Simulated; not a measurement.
The crystal is SnS2 (layers cut from the bulk crystal).

The cell holds 6 atoms: 4 S and 2 Sn. Cell: a = 3.667 Å, b = 3.667 Å, c = 40.800 Å, α = 90.0°, β = 90.0°, γ = 120.0°. It derives from SnS2. Regions: layer 1, 3 atoms (2 S and 1 Sn); layer 2, 3 atoms (2 S and 1 Sn). Vacuum lies along c.

```xyz
6
Lattice="3.6675 0.0000 0.0000 -1.8337 3.1761 0.0000 0.0000 0.0000 40.8000" Properties=species:S:1:pos:R:3
S     0.0000    0.0000   15.9970
Sn    0.0000    2.1174   17.4793
S     1.8337    1.0587   18.9591
S     0.0000    0.0000   21.8419
Sn    1.8337    1.0587   23.3221
S     0.0000    2.1174   24.8030
```

The structure was relaxed with PBE-D3(BJ). At the settings of the band run the largest force is still 0.09 eV/Å. The runs that relaxed it are not among those shown.

Gaps computed with an electronic-structure code without a self-energy: PBE 1.45 eV, PBE+SOC 1.45 eV and HSE06 2.25 eV.

Q: What gap should G0W0 on PBE give (6×6×1 mesh, 565 empty bands, screening to 65 eV, PAW set soft_1 files)?

About 2.45 eV: on its mesh the run moves the gap from 1.45 eV by +1.00 eV. Among the scalar-relativistic levels given, HSE06 is nearest (−0.20 eV). Bands and cutoff are finite, so the gap is not at the basis limit. The miss can reach some tenths of an eV and take either sign; the mesh is an error of its own. The mesh in the plane is coarse for a sheet; gap and any exciton binding can still move on denser ones. The many-body steps are scalar-relativistic: spin-orbit coupling is not in them.

Measured cost of this study's runs, whether or not they are used above (SnS2, 6 atoms, k-mesh 6×6×1, cutoff 420 eV), all on 4 threads of Arm Neoverse V1, shared host:

| run | level | empty bands | screening cutoff | frequencies | wall time |
| --- | --- | --- | --- | --- | --- |
| SCF and bands | PBE | – | – | – | 9.9 s |
| G0W0 | PBE | 565 | 65 eV | contour deformation | 10 min |
| SCF and bands | HSE06 | – | – | – | 2.9 min |
| SCF and bands | PBE, spin-orbit | – | – | – | 40 s |

[Paths, hosts, dates, memory and timing lines, banners, echoed tables and standing remarks are left out of the program output.]

[Logs are printed without paths, hosts, clocks, repeated set-up lines and the standing remarks that a program may print on its own settings, such as how far it seeks lower states.]

[Runs of the session that timed out or met a known fault of the program may be left out.]

[Cells called generated may have been cut or substituted from an entry of the Crystallography Open Database or the Materials Project.]

[Hosts, paths, dates, database ids (printed as entryN), source tags and the programs' standing remarks are cut or masked in the printed files.]
